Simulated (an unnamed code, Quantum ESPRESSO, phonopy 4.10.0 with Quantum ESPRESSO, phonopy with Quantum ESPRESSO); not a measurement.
# Tb (P6_3/mmc): zone-centre modes from displaced atoms

Is this structure of Tb (P6_3/mmc) stable at the zone centre?

Program: Quantum ESPRESSO 7.5. Level of theory: DFT PBEsol, scalar-relativistic, plane waves, PseudoDojo norm-conserving, 4f in core pseudopotentials (first level). Results are calculated unless marked as measured.

### 1. The starting structure

Symmetry: P6_3/mmc, No. 194, hexagonal system. Conventional cell: a = 3.601 Å, b = 3.601 Å, c = 5.694 Å, α = 90.00°, β = 90.00°, γ = 120.00°. Tb has 12 Tb at 3.53 to 3.60 Å nearest.

### 2. A first look

A cheap run with smearing and empty bands tells whether the crystal has a gap, which sets the smearing width and the k meshes later on.

This step: DFT PBEsol, scalar-relativistic, plane waves, norm-conserving pseudopotentials, 4f in core (unnamed code).

Contents of input.yaml:

```yaml
crystal:
  lattice:
    - [3.601, 0.0, 0.0]
    - [-1.8005, 3.11855748, 0.0]
    - [0.0, 0.0, 5.6936]
  atoms:
    - { symbol: Tb, position: [0.33333333, 0.66666667, 0.25] }
    - { symbol: Tb, position: [0.66666667, 0.33333333, 0.75] }
kpoints:
  mp_grid: { grid: [6, 6, 4] }
hamiltonian:
  xc: pbesol
  pseudopotentials:
    kind: nc
    paw: { Tb: "pseudopotentials/pbe/nc/lanthanide_3plus/Tb.nc.paw" }
scf:
  occupations: { method: gaussian, width: 0.1 }
output:
  forces: true
  stress: true
  eigenvalues: true
```

Run with:

```console
$ dft run input.yaml --threads 2 --pin off --max-ram 5120MiB --backend cpu --events-out ev --progress --plain --runs-dir out
```

Numbers of over 12 decimals in the logs are rounded to 6 here.

Log:

```text
Warning: <dir> the record states the generating functional pbe (its physics header spells it `PBE`), which answers neither for hamiltonian.xc's functional nor for the pbesol family's — results may be inconsistent (PPs are generated against a specific XC)
Engine: dft, aarch64-unknown-linux-gnu
Pseudopotentials: kind: nc
Pseudopotential: Tb, nc, valence charge 11, recommended cutoff 680.284656 eV (normal), <dir>
Functional definition: PBEsol
  exchange = pbesol_x
  correlation = pbesol_c
Crystal: 2 atoms, lattice volume = 63.939 Å³
Basis set: ecut = 680.284656 eV, 2599 PW (Γ), exchange–correlation on 64×64×100 points (8 copies of the dense FFT grid, shifted against one another)
Bands: 15, of which v1, the nominal top of the filled ones, is band 11 counted from 1 (10 counted from 0)
Symmetry: 24 space group operations
Space group: P63/mmc (ITA 194), of the structure as read, at distance tolerance 4.0e-5 Å
k-points: 21 of 144
[...]
E_xc         = -580.181641
  E_vxc        = -392.339447  (∫ρ·V_xc dr)
  E_ewald      = -1585.309881
  E_smearing   = -0.025122  (= −TS)
  E_closure    = 0.000000  (closes the sum)
  Σ components = -2315.656622   (vs F -2315.656622, Δ=0.00e0)
--- Forces (eV/Å), atoms counted from 1 ---
  atom   1  Tb    -0.00000000     0.00000000     0.00000000
  atom   2  Tb     0.00000000    -0.00000000     0.00000000
  max |Σ_I F_I| component: 4.63e-18 eV/Å
--- Stress (GPa, compression-positive) ---
       -1.775390      -0.000000       0.000000
       -0.000000      -1.775390       0.000000
        0.000000       0.000000      -2.313395
  P = ⅓ Tr σ = -1.9547 GPa (-19.547 kbar)
--- Band table (eV; the first three rows and the last of 21) ---
  k-point 0: bands = [... 7 lower, -11.8274, 5.3259, 8.0930, 11.6480, 11.9997, 11.9997, 12.2692, 12.6839]
  k-point 1: bands = [... 7 lower, -11.8807, 5.7753, 7.8629, 11.1749, 11.8415, 11.8415, 11.8737, 12.3543]
  k-point 2: bands = [... 7 lower, -11.9217, 6.8881, 6.8881, 11.1802, 11.1802, 11.9162, 11.9162, 11.9162]
  k-point 20: bands = [... 7 lower, -11.9642, 9.6633, 9.6633, 9.8944, 9.8944, 10.8815, 10.8815, 13.1257]
[key lines of the parts left out:]
SCF converged after 6 iterations
Free energy (F): -2315.656622 eV
Fermi energy:    10.314102 eV
```

Elapsed: 2.2 s, on 2 threads of Arm Neoverse N1, shared host; peak memory 0.28 GiB.

Worked out from the results:

* pressure: -1.955 GPa
* volume per atom: 31.97 Å³
* gap on the k-mesh: 0 eV

No gap opens on this mesh, so smearing is kept; the start stands at -2.0 GPa.

### 3. The level's own cell, Quantum ESPRESSO PBEsol

A level has its own equilibrium cell, which is sought here. Plane waves with 4f in core potentials: the basis doesn't move with the atoms and converges with the cutoff.

This step: DFT PBEsol, scalar-relativistic, plane waves, PseudoDojo norm-conserving, 4f in core pseudopotentials (Quantum ESPRESSO 7.5).

Contents of relax.py:

```python
import os
import numpy as np
from ase.io import read, write
from ase.calculators.espresso import Espresso, EspressoProfile
from ase.constraints import FixSymmetry
from ase.optimize import BFGS
from ase.filters import FrechetCellFilter

def calculator(label):
    return Espresso(profile=EspressoProfile(command='mpirun -n 2 pw.x -nk 2', pseudo_dir=os.path.abspath('pseudo')), directory=label,
                    pseudopotentials={'Tb': 'Tb.upf'}, kpts=(15, 15, 8),
                    input_data=dict(ecutwfc=52.0, ecutrho=208.0, occupations='smearing', smearing='fd', degauss=0.00735, conv_thr=1e-10,
                                    mixing_beta=0.7, electron_maxstep=200, tprnfor=True, tstress=True, input_dft='pbesol'))

atoms = read('POSCAR')
atoms.set_constraint(FixSymmetry(atoms, symprec=1e-3))
atoms.calc = calculator('relax')
opt = BFGS(FrechetCellFilter(atoms), trajectory='relax.traj')
if not opt.run(fmax=0.002, steps=80):
    raise RuntimeError('relaxation not converged')
print('cell', atoms.cell.cellpar().round(4), 'volume per atom', round(atoms.get_volume() / len(atoms), 4))
```

Contents of POSCAR:

```
Tb
 1.0000000000000000
     3.6010000000000000    0.0000000000000000    0.0000000000000000
    -1.8005000000000000    3.1185574800000002    0.0000000000000000
     0.0000000000000000    0.0000000000000000    5.6936000000000000
 Tb 
   2
Direct
  0.3333333300000000  0.6666666700000000  0.2500000000000000
  0.6666666700000000  0.3333333299999999  0.7500000000000000
```

Run with:

```console
$ python relax.py
```

Log:

```text
[clock times left out]
Step          Energy          fmax
BFGS:    0    -2315.806195        0.460929
BFGS:    1    -2315.813228        0.383941
BFGS:    2    -2315.829211        0.023246
BFGS:    3    -2315.829230        0.009595
BFGS:    4    -2315.829233        0.008233
BFGS:    5    -2315.829246        0.001780
cell [  3.5378   3.5378   5.5892  90.      90.     120.    ] volume per atom 30.2912
```

Relaxation path:

```tsv
step	energy less that of the first step (eV)	volume (Å³)
1	0.0000	63.94
2	-0.0070	63.36
3	-0.0230	60.50
4	-0.0230	60.58
5	-0.0230	60.59
6	-0.0231	60.58
```

```tsv
conventional cell, symmetrised	before	after	change
a (Å)	3.601	3.538	-1.8 %
b (Å)	3.601	3.538	-1.8 %
c (Å)	5.694	5.589	-1.8 %
volume (Å³/atom)	31.97	30.29	-5.2 %
```

The relaxed structure:

```
CELL_PARAMETERS angstrom
3.53780 0.00000 0.00000
-1.76890 3.06382 0.00000
0.00000 0.00000 5.58920
ATOMIC_POSITIONS crystal
Tb 0.33333 0.66667 0.25000
Tb 0.66667 0.33333 0.75000
```

Numbers from this step:

```
volume per atom : 30.29 Å³
```

The cutoff is raised for this step, since the stress converges more slowly than the forces and a low one would shrink the cell.

### 4. Displaced cells, Quantum ESPRESSO PBEsol (own cell)

At the zone centre all cells move alike, so single atoms of the unit cell are moved, by 0.02 Å along the few directions that symmetry leaves unlike.

Contents of forces.py:

```python
import os
import numpy as np
from ase.io import read, write
from ase.calculators.espresso import Espresso, EspressoProfile
from glob import glob

def calculator(label):
    return Espresso(profile=EspressoProfile(command='mpirun -n 2 pw.x -nk 2', pseudo_dir=os.path.abspath('pseudo')), directory=label,
                    pseudopotentials={'Tb': 'Tb.upf'}, kpts=(15, 15, 8),
                    input_data=dict(ecutwfc=42.0, ecutrho=168.0, occupations='smearing', smearing='fd', degauss=0.00735, conv_thr=1e-10,
                                    mixing_beta=0.7, electron_maxstep=200, tprnfor=True, tstress=False, input_dft='pbesol'))

forces = []
for name in sorted(glob('POSCAR-*')):
    atoms = read(name, format='vasp')
    atoms.calc = calculator(name.replace('POSCAR', 'disp'))
    forces.append(atoms.get_forces())
    print(name, 'energy', round(atoms.get_potential_energy(), 6), 'eV  largest force', round(float(abs(forces[-1]).max()), 5), 'eV/A', flush=True)
np.save('forces.npy', np.array(forces))
```

Contents of POSCAR:

```
Tb
 1.0000000000000000
     3.5377965832440172    0.0000000000000000    0.0000000000000000
    -1.7688982916220086    3.0638217145111075    0.0000000000000000
     0.0000000000000000    0.0000000000000000    5.5892032000000009
 Tb 
   2
Direct
  0.3333333333333334  0.6666666666666667  0.2500000000000000
  0.6666666666666666  0.3333333333333334  0.7500000000000000
```

Contents of displace.py:

```python
import phonopy
from phonopy.interface.calculator import read_crystal_structure, write_supercells_with_displacements

cell, info = read_crystal_structure('POSCAR', interface_mode='vasp')
ph = phonopy.Phonopy(cell, supercell_matrix=[1, 1, 1], primitive_matrix='P')
ph.generate_displacements(distance=0.02)
write_supercells_with_displacements('vasp', ph.supercell, ph.supercells_with_displacements)
ph.save('phonopy_disp.yaml')
print(len(ph.supercells_with_displacements), 'displaced supercells of', len(ph.supercell), 'atoms')
```

Run with:

```console
$ python displace.py
$ python forces.py
```

Log:

```text
POSCAR-001 energy -2315.806691 eV  largest force 0.05384 eV/A
```

The largest force component is 0.054 eV/Å.

### 5. Force constants by phonopy, Quantum ESPRESSO PBEsol (own cell)

Forces over shifts give the constants, symmetry fills in the rest, and the drift of the forces is removed so that the acoustic modes vanish at Γ.

Contents of phonons.py:

```python
import numpy as np
import phonopy

ph = phonopy.load('phonopy_disp.yaml', produce_fc=False, is_nac=False)
f = np.load('forces.npy')
ph.forces = f - f.mean(axis=1, keepdims=True)
ph.produce_force_constants()
ph.symmetrize_force_constants()
ph.run_qpoints([[0, 0, 0]])
print('THz', np.round(ph.qpoints.frequencies[0], 3))
ph.set_irreps([0, 0, 0], degeneracy_tolerance=0.05)
ph.show_irreps()
```

Run with:

```console
$ python phonons.py
```

Log:

```text
THz [-0.     0.     0.     1.796  1.796  3.13 ]

-------------------------------
  Irreducible representations
-------------------------------
q-point: [0. 0. 0.]
Point group: 6/mmm
Point group at q-point: 6/mmm

Original rotation matrices:

     1         2         3         4         5         6
 --------  --------  --------  --------  --------  --------
  1  0  0  -1  0  0   1 -1  0  -1  1  0   0 -1  0   0  1  0
  0  1  0   0 -1  0   1  0  0  -1  0  0   1 -1  0  -1  1  0
  0  0  1   0  0 -1   0  0  1   0  0 -1   0  0  1   0  0 -1

     7         8         9        10        11        12
 --------  --------  --------  --------  --------  --------
 -1  0  0   1  0  0  -1  1  0   1 -1  0   0  1  0   0 -1  0
  0 -1  0   0  1  0  -1  0  0   1  0  0  -1  1  0   1 -1  0
  0  0  1   0  0 -1   0  0  1   0  0 -1   0  0  1   0  0 -1

    13        14        15        16        17        18
 --------  --------  --------  --------  --------  --------
  0 -1  0   0  1  0  -1  0  0   1  0  0  -1  1  0   1 -1  0
 -1  0  0   1  0  0  -1  1  0   1 -1  0   0  1  0   0 -1  0
  0  0 -1   0  0  1   0  0 -1   0  0  1   0  0 -1   0  0  1

    19        20        21        22        23        24
 --------  --------  --------  --------  --------  --------
  0  1  0   0 -1  0   1  0  0  -1  0  0   1 -1  0  -1  1  0
  1  0  0  -1  0  0   1 -1  0  -1  1  0   0 -1  0   0  1  0
  0  0 -1   0  0  1   0  0 -1   0  0  1   0  0 -1   0  0  1

Transformation matrix:

 1.000  0.000  0.000
 0.000  1.000  0.000
 0.000  0.000  1.000

Rotation matrices after transformation matrix:

     E         i        C6        S3        C3        S6
 --------  --------  --------  --------  --------  --------
  1  0  0  -1  0  0   1 -1  0  -1  1  0   0 -1  0   0  1  0
  0  1  0   0 -1  0   1  0  0  -1  0  0   1 -1  0  -1  1  0
  0  0  1   0  0 -1   0  0  1   0  0 -1   0  0  1   0  0 -1

    C2        sgh       C3        S6        C6        S3
 --------  --------  --------  --------  --------  --------
 -1  0  0   1  0  0  -1  1  0   1 -1  0   0  1  0   0 -1  0
  0 -1  0   0  1  0  -1  0  0   1  0  0  -1  1  0   1 -1  0
  0  0  1   0  0 -1   0  0  1   0  0 -1   0  0  1   0  0 -1

   C2''       sgv       C2'       sgd      C2''       sgv
 --------  --------  --------  --------  --------  --------
  0 -1  0   0  1  0  -1  0  0   1  0  0  -1  1  0   1 -1  0
 -1  0  0   1  0  0  -1  1  0   1 -1  0   0  1  0   0 -1  0
  0  0 -1   0  0  1   0  0 -1   0  0  1   0  0 -1   0  0  1

    C2'       sgd      C2''       sgv       C2'       sgd
 --------  --------  --------  --------  --------  --------
  0  1  0   0 -1  0   1  0  0  -1  0  0   1 -1  0  -1  1  0
  1  0  0  -1  0  0   1 -1  0  -1  1  0   0 -1  0   0  1  0
  0  0 -1   0  0  1   0  0 -1   0  0  1   0  0 -1   0  0  1

Character table:

  1 (  -0.000): Not found. Try adjusting tolerance value in IRREPS.
    ( 3,   0.0) ( 3, 180.0) ( 2,   0.0) ( 2, 180.0) ( 0,   0.0) ( 0,   0.0)
    ( 1, 180.0) ( 1,   0.0) ( 0,   0.0) ( 0,   0.0) ( 2,   0.0) ( 2, 180.0)
    ( 1, 180.0) ( 1,   0.0) ( 1, 180.0) ( 1,   0.0) ( 1, 180.0) ( 1,   0.0)
    ( 1, 180.0) ( 1,   0.0) ( 1, 180.0) ( 1,   0.0) ( 1, 180.0) ( 1,   0.0)

  4 (   1.796): E2g
    ( 2,   0.0) ( 2,   0.0) ( 1, 180.0) ( 1, 180.0) ( 1, 180.0) ( 1, 180.0)
    ( 2,   0.0) ( 2,   0.0) ( 1, 180.0) ( 1, 180.0) ( 1, 180.0) ( 1, 180.0)
    ( 0,   0.0) ( 0,   0.0) ( 0,   0.0) ( 0,   0.0) ( 0,   0.0) ( 0,   0.0)
    ( 0,   0.0) ( 0,   0.0) ( 0,   0.0) ( 0,   0.0) ( 0,   0.0) ( 0,   0.0)

  6 (   3.130): B1g
    ( 1,   0.0) ( 1,   0.0) ( 1, 180.0) ( 1, 180.0) ( 1,   0.0) ( 1,   0.0)
    ( 1, 180.0) ( 1, 180.0) ( 1,   0.0) ( 1,   0.0) ( 1, 180.0) ( 1, 180.0)
    ( 1, 180.0) ( 1, 180.0) ( 1,   0.0) ( 1,   0.0) ( 1, 180.0) ( 1, 180.0)
    ( 1,   0.0) ( 1,   0.0) ( 1, 180.0) ( 1, 180.0) ( 1,   0.0) ( 1,   0.0)
```

Numbers from this step:

```yaml
highest_optical_zone_centre_mode_no_lo_to_term: 104.4 cm⁻¹
lowest_optical_zone_centre_mode: 59.91 cm⁻¹
```

No LO-TO term; unit eigenvectors of the mass-weighted matrix. Modes at Γ:

```tsv
mode	frequency (cm⁻¹)
1	0.0
2	0.0
3	0.0
4	59.9
5	59.9
6	104.4
```

Displacements in mode 5 (59.9 cm⁻¹), the largest set to 1:
```
Tb1  1.00  0.00  0.00
Tb2 -1.00  0.00  0.00
```

Displacements in mode 6 (104.4 cm⁻¹), the largest set to 1:
```
Tb1  0.00  0.00  1.00
Tb2  0.00  0.00 -1.00
```

The lowest optical mode at Γ lies at 60 cm⁻¹.

### 6. What came out

```
space group after relaxation                                   : P6_3/mmc
highest optical zone-centre mode (no LO-TO term) (first level) : 104.4 cm⁻¹
```

With Quantum ESPRESSO PBEsol the optical modes of Tb at the zone centre run from 60 to 104 cm⁻¹, so it is stable at Γ. These are harmonic frequencies at zero temperature: anharmonic shifts and linewidths and thermal expansion are left out. Spin-orbit coupling is left out, which can matter for the heavy elements here. In a metal the frequencies hang on the k mesh and the smearing, most of all near Kohn anomalies. The 4f electrons are frozen in the core as for a trivalent ion, in files made for PBE, so their moments and any magnetic order are left out.

[Host names and launcher messages were left out of these logs when they were recorded.]

[Logs are printed without paths, hosts, clocks, repeated set-up lines and the standing remarks that a program may print on its own settings, such as how far it seeks lower states.]

[Hosts, paths, dates, database ids (printed as entryN), source tags and the programs' standing remarks are cut or masked in the printed files.]
